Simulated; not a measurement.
# Collinear magnetic orders of EuZnGe, part 2 of 2

Aim: find out whether EuZnGe carries moments, and which collinear order costs least.

Plane-wave spin-polarised DFT; first run at PBEsol with U = 6 eV on Eu f; each input names its own settings.

So far, largest site moment (μB): step 2 (order 1, typed as ferro ++) 6.94; step 3 (start 2: antiferro +−) 6.95; step 4 (start 3: antiferro q=(1/2,1/2,1/2) +−−+) 6.94.

In doubt: couplings from runs with rigid moments are approximate, which bears on exchange couplings and what follows from them.

## 6. Run 5 (antiferro q=(0,1/2,1/2) +−+−)

Level of this step: PBEsol with U = 6 eV on Eu f; plane-wave spin-polarised DFT, collinear, default PAW files, self-consistent single point.

This order needs a doubled cell of 12 atoms.

This run holds the same structure in another cell (a 12.298 → 6.149 Å, b 8.664 → 12.298 Å, c 7.561 → 4.359 Å, α 90.0 → 69.2°, β 52.1 → 110.8°, γ 45.2 → 90.4°).

input.yaml reads:

```yaml
crystal:
  lattice:
    - [-2.179268, 3.780435, 4.332004]
    - [4.358536, -7.56087, 8.664008]
    - [4.358536, 0.0, 0.0]
  atoms:
    - { symbol: Eu, position: [0.750419, 0.3752095, 0.0], spin: 7.0 }
    - { symbol: Eu, position: [0.750419, 0.8752095, 0.0], spin: -7.0 }
    - { symbol: Eu, position: [0.249581, 0.1247905, 0.0], spin: 7.0 }
    - { symbol: Eu, position: [0.249581, 0.6247905, 0.0], spin: -7.0 }
    - { symbol: Zn, position: [0.332578, 0.833711, 0.332578] }
    - { symbol: Zn, position: [0.332578, 0.333711, 0.332578] }
    - { symbol: Zn, position: [0.667422, 0.666289, 0.667422] }
    - { symbol: Zn, position: [0.667422, 0.166289, 0.667422] }
    - { symbol: Ge, position: [0.832095, 0.0839525, 0.332095] }
    - { symbol: Ge, position: [0.832095, 0.5839525, 0.332095] }
    - { symbol: Ge, position: [0.167905, 0.9160475, 0.667905] }
    - { symbol: Ge, position: [0.167905, 0.4160475, 0.667905] }
magnetization:
  spin_polarized: true
kpoints:
  mp_grid: { grid: [12, 6, 12] }
hamiltonian:
  xc: pbesol
  hubbard:
    sites: [{ species: Eu, l: f, u_eff: 6.0 }]
    projectors: ortho-atomic
scf:
  occupations: { method: fermi_dirac, width: 0.1 }
  lower_state_search: "off"
checkpoint:
  write: ground.run
  compress: false
  write_wavefunctions: false
  write_every: 100000
```

Launch:

```console
dft run input.yaml --threads 4 --pin off --max-ram 8192MiB --backend cpu --events-out ev --progress --plain --runs-dir out
```

What it wrote:

```text
Engine: dft, aarch64-unknown-linux-gnu
Pseudopotentials: kind: paw
Pseudopotential: Eu, paw, valence charge 17, recommended cutoff 420 eV (normal), Eu.paw
Pseudopotential: Zn, paw, valence charge 12, recommended cutoff 420 eV (normal), Zn.paw
Pseudopotential: Ge, paw, valence charge 14, recommended cutoff 420 eV (normal), Ge.paw
Functional definition: PBEsol
  exchange = pbesol_x
  correlation = pbesol_c
Error: memory limit exceeded: the `scf loop` phase needs 8.54 GiB against the run's memory maximum of 8.00 GiB; largest carriers: wavefunctions 4.83 GiB, hubbard atomic tables 2.58 GiB, unmodelled-tail allowance 0.36 GiB, non-local projections 0.35 GiB, ion tables 0.09 GiB; non-local projections is the array of inner products of the pseudopotential's projectors with the orbitals, which an SCF loop keeps beside the or [...]
with nothing else changed it takes a maximum of at least 8.55 GiB, with nothing to spare, and 9.40 GiB leaves up to a tenth: --max-ram 9.40GiB where that set the maximum, else more of the term that did, and with no share typed, where 9.40 GiB is over 0.88 of the host's memory or its container's limit, a share of 0.88 or more that holds the maximum too (--max-ram-frac F), where one does; The budget is ten elevenths of [...]
```

It took 23 s on 4 threads of Arm Neoverse V1, shared host; peak memory 3 GiB.

The program refused the input before any cycle.

The program's message: “Error: memory limit exceeded: the `scf loop` phase needs 8.54 GiB against the run's memory maximum of 8.00 GiB; largest carriers: wavefunctions 4.83 GiB, hubbard atomic tables 2.58 GiB, unmodelled-tai …”

The program's reason: memory limit exceeded: the `scf loop` phase needs 8.54 GiB against the run's memory maximum of 8.00 GiB.

## 7. Energies of the orders

Lowest of the starts tried; no proof of the ground state. Ranking, by row:

```
                   typed order        final state  order kept  energy over the lowest (meV an atom)  energy (meV a magnetic atom)  largest moment (μB)  net moment (μB a cell)  atoms
                  antiferro +-  antiferromagnetic         yes                                     0                             0                6.946                       0      6
                      ferro ++      ferromagnetic         yes                                 0.071                         0.214                6.938                    14.2      6
antiferro q=(1/2,1/2,1/2) +--+  antiferromagnetic         yes                                 0.965                         2.894                6.943                       0     12
```

## 8. Do the couplings give these energies?

Couplings from a run on the lowest state (rigid moments), the nearest shells, then any above a tenth of the largest J:

| pair | distance (Å) | mean J (meV) | range within the shell (meV) |
| --- | --- | --- | --- |
| Eu–Eu | 4.32 | 0.304 | 0 |
| Eu–Eu | 4.34 | 0.0777 | 0 |
| Eu–Eu | 4.36 | 0.0722 | 0.29 |
| Eu–Eu | 6.14 | -0.404 | 0 |
| Eu–Eu | 6.15 | 0.0838 | 0.034 |
| Eu–Eu | 7.55 | -0.0820 | 0 |
| Eu–Eu | 7.56 | 0.0541 | 0 |
| Eu–Eu | 8.66 | 0.0279 | 0 |
| Eu–Eu | 8.71 | 0.0528 | 0.073 |

With E = −Σ J e·e over ordered pairs, summed pair by pair out to 11.50 Å, the orders cost (meV a magnetic atom):

```csv
typed order,self-consistent,from the couplings
antiferro +-,0.0,0.0
ferro ++,0.2,0.7
"antiferro q=(1/2,1/2,1/2) +--+",2.9,2.9
```

## 9. What came out

| Item | Value |
| --- | --- |
| lowest state found | antiferromagnetic (typed antiferro +−) |
| largest site moment in that state | 6.95 μB |
| net moment a cell in that state | 0 μB |
| next state | ferromagnetic, 0.214 meV a magnetic atom higher |

What this shows: Of the runs that finished, the antiferromagnetic state from the start «antiferro +−» lies lowest, with moments up to 6.95 μB, 0.21 meV a magnetic atom below the next, a ferromagnetic state. The two lowest states lie so close that the mesh, the functional or spin–orbit coupling could swap them. The moments on Eu change by no more than 1 % between the orders, so they keep their size. A coupling run on the lowest state with moments reads a negative rotation (-0.34 meV a cell at q = (0.07, 0.07, -0.07) of its cell, a point of a coarse mesh), so another order, collinear or not, may lie lower; for orders in the ranking the self-consistent energies outweigh this reading. The couplings rank the orders as the self-consistent runs do; the largest miss is 0.520 meV, on an order at 0.214 meV. Not in the ranking, since the run did not finish: «antiferro q=(0,0,1/2) +−+−» and «antiferro q=(0,1/2,1/2) +−+−». These are free energies at a smearing of 0.1 eV; extrapolated to zero width the step to the next state is 1.69 meV a magnetic atom.

**Limits.** Only free energies at a smearing of 0.1 eV are compared; with states at the Fermi level the differences shift at zero width. Only 3 distinct collinear end states were compared; further patterns, canted and longer-period orders are not in the ranking. The cell is a computed entry of a database, at its computed volume; whether it is the phase that this substance takes at low temperature was not checked, so the results belong to this structure alone. The program's own search for lower states was off in the run that this rests on. The 4f shell is half filled, so it carries no orbital moment to first order.

[Logs and program files are shortened in this print: banners, set-up blocks, solver, clock and traceback lines can be left out without a mark of their own.]

[Logs are printed without paths, hosts, clocks, repeated set-up lines and the standing remarks that a program may print on its own settings, such as how far it seeks lower states.]

[Hosts, paths, dates, database ids (printed as entryN), source tags and the programs' standing remarks are cut or masked in the printed files.]

[Where a cell is said to come from a database of computed structures, the database is the Materials Project.]
